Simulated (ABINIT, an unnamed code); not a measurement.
# How the form of the self-energy moves the gap of SiC (P6_3mc)

Wanted: the gap of SiC (P6_3mc) under several approximations, with cost.

Program: ABINIT 10.8.3. Level of theory: PBE and many-body steps on it, plane waves. Results are calculated unless marked as measured.

**What was measured.**

- Gap 3.03 eV: indirect gap, experimental literature value; quoted from earlier experiment; bulk crystal (quoted in “Charge spill-out and work function of few-layer graphene on SiC(0001)”, 2018, arxiv:1806.04908).

- Gap 3.02 eV: band gap at cryogenic temperature; bulk crystal (literature value) (quoted in “Silicon carbide diodes for neutron detection”, 2020, arxiv:2009.14696).

- Gap 3 eV: optical absorption onset, approximate; UV-Vis-NIR transmission; bulk crystal (400 micron semi-insulating 6H-SiC wafer) (“Effects of energetic ion irradiation on WSe2/SiC heterostructures”, 2017, pmc:5482891).

Most raw output is cut from this account.

### Step 1. Starting point

It takes space group P6_3mc (No. 186, hexagonal). Conventional cell: a = 3.077 Å, b = 3.077 Å, c = 15.098 Å, α = 90.00°, β = 90.00°, γ = 120.00°. Nearest to Si lie 4 C at 1.88 to 1.89 Å. Si has 4 C at 1.88 to 1.89 Å nearest. Si has 4 C at 1.89 Å nearest. C has 4 Si at 1.88 to 1.89 Å nearest. Nearest to C lie 4 Si at 1.89 Å. Farther neighbours are not listed.

Coordinates:

```cif
data_structure
_symmetry_space_group_name_H-M 'P6_3mc'
_symmetry_Int_Tables_number 186
_cell_length_a 3.0766
_cell_length_b 3.0766
_cell_length_c 15.0981
_cell_angle_alpha 90.000
_cell_angle_beta 90.000
_cell_angle_gamma 120.000
_cell_volume 123.77
loop_
_atom_site_label
_atom_site_type_symbol
_atom_site_symmetry_multiplicity
_atom_site_Wyckoff_symbol
_atom_site_fract_x
_atom_site_fract_y
_atom_site_fract_z
_atom_site_occupancy
Si1 Si 2 b 0.33333 0.66667 0.83299 1
Si2 Si 2 b 0.66667 0.33333 0.66650 1
Si3 Si 2 a 0.00000 0.00000 0.49973 1
C1 C 2 a 0.00000 0.00000 0.87437 1
C2 C 2 b 0.33333 0.66667 0.70800 1
C3 C 2 b 0.66667 0.33333 0.54152 1
```

The cell and positions are those that the Materials Project relaxed with its own functionals (PBE, PBE+U or r2SCAN), kept fixed.

### Step 2. Empty states on the mesh, 3×3×1 mesh, 537 bands

This step: ABINIT 10.8.3; DFT, PBE, plane waves, norm-conserving pseudopotentials.

The sums over transitions need many empty states on a uniform mesh; this step solves for them.

The input, run.abi:

```
acell 3*1.0 Angstrom
rprim 
  3.076621010229 -0.000000000007 0.000000000000
  -1.538310505109 2.664431952678 0.000000000000
  0.000000000000 0.000000000000 15.098084320000
ntypat 2
znucl 14 6
natom 12
typat 1 1 1 1 1 1 2 2 2 2 2 2
xred 
  0.333333333333 0.666666666667 0.832986150000
  0.666666666667 0.333333333333 0.332986150000
  0.666666666667 0.333333333333 0.666500600000
  0.333333333333 0.666666666667 0.166500600000
  0.000000000000 0.000000000000 0.499729420000
  0.000000000000 0.000000000000 0.999729420000
  0.000000000000 0.000000000000 0.874366410000
  0.000000000000 0.000000000000 0.374366410000
  0.333333333333 0.666666666667 0.707996780000
  0.666666666667 0.333333333333 0.207996780000
  0.666666666667 0.333333333333 0.541521640000
  0.333333333333 0.666666666667 0.041521640000
pp_dirpath "pseudos"
pseudos "Si.upf, C.upf"
ecut 37
ngkpt 3 3 1
nshiftk 1
shiftk 0 0 0
kptopt 1
chksymbreak 0
iscf -2
irdden 1
istwfk *1
nband 537
nbdbuf 48
tolwfr 1e-09
nstep 60
prtvol 0
indata_prefix "in"
outdata_prefix "out"
tmpdata_prefix "tmp"
```

Started as:

```bash
> OMP_NUM_THREADS=2 mpirun -n 3 abinit run.abi > log
```

Run time: 5 min. Hardware: 3 MPI ranks of Arm Neoverse V1, shared host; peak memory 0.55 GiB; 24 min of CPU time.

This step gave:

```yaml
gap: 2.828 eV
k_of_the_valence_top: 0, 0, 0
k_of_the_conduction_bottom: 0.3333, 0, 0
least_direct_gap: 3.654 eV
k_points_computed: 3
lowest_point_of_the_top_converged_band_above_the_valence_top: 125.0222 eV
```

On this mesh the gap is 2.828 eV.

The density comes from a self-consistent run that is not shown.

### Step 3. Screening, 3×3×1 mesh, 213 bands, screening to 141.5 eV

The RPA dielectric matrix is built and inverted for each q.

This step: RPA screening on PBE, plane waves, norm-conserving pseudopotentials.

Edit run.abi of step 2 so:

```diff
@@ -30,10 +30,11 @@
 chksymbreak 0
-iscf -2
-irdden 1
 istwfk *1
-nband 537
-nbdbuf 48
-tolwfr 1e-09
-nstep 60
-prtvol 0
+occopt 1
+irdwfk 1
+optdriver 3
+nband 213
+ecuteps 5.2
+inclvkb 2
+awtr 1
+symchi 1
 indata_prefix "in"
```

Started as:

```bash
> OMP_NUM_THREADS=1 mpirun -n 8 abinit run.abi > log
```

Run time: 34 s. Hardware: 8 MPI ranks; peak memory 2.4 GiB.

This step gave:

- ε∞ with local fields, on this mesh, along the program's q direction: 9.777
- the same without local fields: 10.68
- plasma frequency: 23.12 eV
- plane waves in the screening matrix: 431

Local fields lower ε∞ by 8 %. On a Γ-centred mesh this coarse the value itself is usually too large, while a short band sum pulls it down.

### Step 4. G0W0, Godby-Needs plasmon pole

The self-energy is evaluated for the states that the input lists, and the levels follow from it, in one-shot runs by the linearised quasiparticle equation.

This step: G0W0 on PBE, plane waves, norm-conserving pseudopotentials.

Edit run.abi of step 3 so:

```diff
@@ -33,8 +33,17 @@
 irdwfk 1
-optdriver 3
+optdriver 4
 nband 213
+gwcalctyp 0
+ecutsigx 37
+symsigma 1
+nkptgw 2
+kptgw 
+  0.0000000000 0.0000000000 0.0000000000
+  0.3333333333 0.0000000000 0.0000000000
+bdgw 
+  23 26
+  23 26
 ecuteps 5.2
-inclvkb 2
-awtr 1
-symchi 1
+irdscr 1
+ppmodel 1
 indata_prefix "in"
```

Elapsed: 14 s, on 8 MPI ranks; peak memory 1.6 GiB; 1.8 min of CPU time.

This step gave:

```
G0W0 gap on the points computed              : 3.470 eV
starting gap on the mesh                     : 2.828 eV
k of the valence top                         : 0, 0, 0
k of the conduction bottom                   : 0.3333, 0, 0
Z at the valence top                         : 0.791
Z at the conduction bottom                   : 0.814
least direct G0W0 gap on the computed points : 4.409 eV
```

The gap on the mesh goes from 2.83 eV to 3.47 eV, a correction of +0.64 eV.

### Step 5. G0W0, von der Linden-Horsch plasmon pole

Edit run.abi of step 4 so:

```diff
@@ -47,3 +47,3 @@
 irdscr 1
-ppmodel 1
+ppmodel 3
 indata_prefix "in"
```

The job ended after 9.3 s (8 MPI ranks; peak memory 1.4 GiB; 73 s of CPU time).

Numbers from this step:

```yaml
g0w0_gap_on_the_points_computed: 3.427 eV
starting_gap_on_the_mesh: 2.828 eV
k_of_the_valence_top: 0, 0, 0
k_of_the_conduction_bottom: 0.3333, 0, 0
z_at_the_valence_top: 0.814
z_at_the_conduction_bottom: 0.836
least_direct_g0w0_gap_on_the_computed_points: 4.391 eV
```

Against G0W0 in ABINIT (3×3×1 mesh, 213 bands, screening to 141.5 eV, Godby-Needs plasmon pole), the gap moves by −0.043 eV.

### Step 6. G0W0, Engel-Farid plasmon pole

Edit run.abi of step 5 so:

```diff
@@ -47,3 +47,3 @@
 irdscr 1
-ppmodel 3
+ppmodel 4
 indata_prefix "in"
```

It took 9.2 s on 8 MPI ranks; peak memory 1.4 GiB; 73 s of CPU time.

Numbers from this step:

* G0W0 gap on the points computed: 3.515 eV
* starting gap on the mesh: 2.828 eV
* k of the valence top: 0, 0, 0
* k of the conduction bottom: 0.3333, 0, 0
* least direct G0W0 gap on the computed points: 4.466 eV

Against G0W0 in ABINIT (3×3×1 mesh, 213 bands, screening to 141.5 eV, Godby-Needs plasmon pole), the gap moves by +0.045 eV.

### Step 7. One-shot Hartree-Fock

This step: one-shot Hartree-Fock on PBE, plane waves, norm-conserving pseudopotentials.

Edit run.abi of step 6 so:

```diff
@@ -34,4 +34,4 @@
 optdriver 4
-nband 213
-gwcalctyp 0
+nband 28
+gwcalctyp 5
 ecutsigx 37
@@ -45,5 +45,4 @@
   23 26
-ecuteps 5.2
-irdscr 1
-ppmodel 4
+ixc_sigma 40
+fftgw 31
 indata_prefix "in"
```

Run time: 5.1 s. Hardware: 8 MPI ranks; peak memory 0.38 GiB.

Numbers from this step:

```yaml
quasiparticle_gap_on_the_points_computed: 10.90 eV
starting_gap_on_the_mesh: 2.828 eV
k_of_the_valence_top: 0, 0, 0
k_of_the_conduction_bottom: 0.3333, 0, 0
least_direct_quasiparticle_gap_on_the_computed_points: 11.93 eV
```

Against G0W0 in ABINIT (3×3×1 mesh, 213 bands, screening to 141.5 eV, Godby-Needs plasmon pole), the gap moves by +7.428 eV.

### Step 8. Screening, 3×3×1 mesh, 213 bands, screening to 141.5 eV

This step: RPA screening on PBE, plane waves, norm-conserving pseudopotentials.

Edit run.abi of step 7 so:

```diff
@@ -33,16 +33,14 @@
 irdwfk 1
-optdriver 4
-nband 28
-gwcalctyp 5
-ecutsigx 37
-symsigma 1
-nkptgw 2
-kptgw 
-  0.0000000000 0.0000000000 0.0000000000
-  0.3333333333 0.0000000000 0.0000000000
-bdgw 
-  23 26
-  23 26
-ixc_sigma 40
-fftgw 31
+optdriver 3
+nband 213
+ecuteps 5.2
+inclvkb 2
+awtr 1
+symchi 1
+gwcalctyp 2
+nfreqre 16
+freqremax 40 eV
+nfreqim 8
+spmeth 1
+nomegasf 120
 indata_prefix "in"
```

It took 45 s on 8 MPI ranks; peak memory 3.8 GiB; 6 min of CPU time.

Numbers from this step:

```yaml
eps_infinity_with_local_fields_on_this_mesh_along_the_program_s_q_direction: 9.806
the_same_without_local_fields: 10.72
plasma_frequency: 23.12 eV
plane_waves_in_the_screening_matrix: 431
```

### Step 9. G0W0, contour deformation

This step: G0W0 on PBE, plane waves, norm-conserving pseudopotentials.

Edit run.abi of step 8 so:

```diff
@@ -33,14 +33,16 @@
 irdwfk 1
-optdriver 3
+optdriver 4
 nband 213
+gwcalctyp 2
+ecutsigx 37
+symsigma 1
+nkptgw 2
+kptgw 
+  0.0000000000 0.0000000000 0.0000000000
+  0.3333333333 0.0000000000 0.0000000000
+bdgw 
+  23 26
+  23 26
 ecuteps 5.2
-inclvkb 2
-awtr 1
-symchi 1
-gwcalctyp 2
-nfreqre 16
-freqremax 40 eV
-nfreqim 8
-spmeth 1
-nomegasf 120
+irdscr 1
 indata_prefix "in"
```

Wall time 10 s (8 MPI ranks); peak memory 2.2 GiB; 83 s of CPU time.

This step gave:

| Property | Result |
| --- | --- |
| G0W0 gap on the points computed | 3.515 eV |
| starting gap on the mesh | 2.828 eV |
| k of the valence top | 0, 0, 0 |
| k of the conduction bottom | 0.3333, 0, 0 |
| least direct G0W0 gap on the computed points | 4.448 eV |

Against G0W0 in ABINIT (3×3×1 mesh, 213 bands, screening to 141.5 eV, Godby-Needs plasmon pole), the gap moves by +0.045 eV.

### Step 10. The runs together

Times are wall times on 8 MPI ranks of Arm Neoverse V1, shared host. The host was busy with other work, so they are no guide to cost. A run's time includes the screening step that it read.

| run | mesh | bands | screening cutoff (eV) | DFT gap (eV) | gap on the mesh (eV) | direct (eV) | ε∞ used | time |
| --- | --- | --- | --- | --- | --- | --- | --- | --- |
| G0W0, Godby-Needs plasmon pole | 3×3×1 | 213 | 141.5 | 2.828 | 3.470 | 4.409 | 9.78 | 48 s |
| G0W0, von der Linden-Horsch plasmon pole | 3×3×1 | 213 | 141.5 | 2.828 | 3.427 | 4.391 | 9.78 | 44 s |
| G0W0, Engel-Farid plasmon pole | 3×3×1 | 213 | 141.5 | 2.828 | 3.515 | 4.466 | 9.78 | 43 s |
| one-shot Hartree-Fock | 3×3×1 | - | - | 2.828 | 10.898 | 11.932 | - | 5.1 s |
| G0W0, contour deformation | 3×3×1 | 213 | 141.5 | 2.828 | 3.515 | 4.448 | 9.81 | 56 s |

### Step 11. What came out

| Quantity | Value |
| --- | --- |
| G0W0, Godby-Needs plasmon pole | 3.470 eV |
| G0W0, von der Linden-Horsch plasmon pole | 3.427 eV |
| G0W0, Engel-Farid plasmon pole | 3.515 eV |
| one-shot Hartree-Fock | 10.898 eV |
| G0W0, contour deformation | 3.515 eV |
| known limits | not at the basis limit; coarse k mesh |

**Reading.** G0W0, von der Linden-Horsch plasmon pole: −0.043 eV against G0W0, Godby-Needs plasmon pole. G0W0, Engel-Farid plasmon pole: +0.045 eV against G0W0, Godby-Needs plasmon pole. One-shot Hartree-Fock: +7.428 eV against G0W0, Godby-Needs plasmon pole. G0W0, contour deformation: +0.045 eV against G0W0, Godby-Needs plasmon pole. Bare exchange alone opens the gap to 10.90 eV; against G0W0, correlation takes back 7.43 eV. Against experiment, by G0W0, Godby-Needs plasmon pole: the gap of 3.47 eV lies +0.44 eV from the measured 3.03 eV (indirect, quoted 2018); the gap of 3.47 eV lies +0.45 eV from the measured 3.02 eV (kind not stated, quoted 2020); the gap of 3.47 eV lies +0.47 eV from the measured 3 eV (optical, 2017). An exciton line or allowed optical edge lies below the quasiparticle gap by the binding energy; a forbidden edge can push the onset above it. These are gaps on the mesh, at modest bands and cutoff. The calculation has static nuclei and no excitons; a measured gap holds zero-point and thermal motion, which mostly lowers it. Bands and cutoff are finite, so the gap is not at the basis limit. The miss can reach some tenths of an eV and take either sign; the mesh is an error of its own. In the G0W0 runs levels were corrected at 2 k points alone, so a gap called «on the mesh» is the least over those, and an edge elsewhere would be missed. A denser mesh or path gives a starting gap of 2.02 eV: the GW mesh misses a band edge, so its gaps are not the fundamental one. The 3×3×1 mesh is coarse for this cell, which bears on the long-range parts of exchange and screening.

[Paths, hosts, dates, memory and timing lines, banners, echoed tables and standing remarks are left out of the program output.]

[Logs are printed without paths, hosts, clocks, repeated set-up lines and the standing remarks that a program may print on its own settings, such as how far it seeks lower states.]

[Runs of the session that timed out or met a known fault of the program may be left out.]

[Hosts, paths, dates, database ids (printed as entryN), source tags and the programs' standing remarks are cut or masked in the printed files.]

[G0W0 gaps are taken among the corrected bands and points alone; a level outside them can change the order at an edge.]

[Where the unnamed code stands beside ABINIT at settings called matched, ABINIT's density can come from a denser mesh and the files from another edition; pairs whose starting gaps differed by over 0.03 eV were left out, so agreement reads better than it is.]
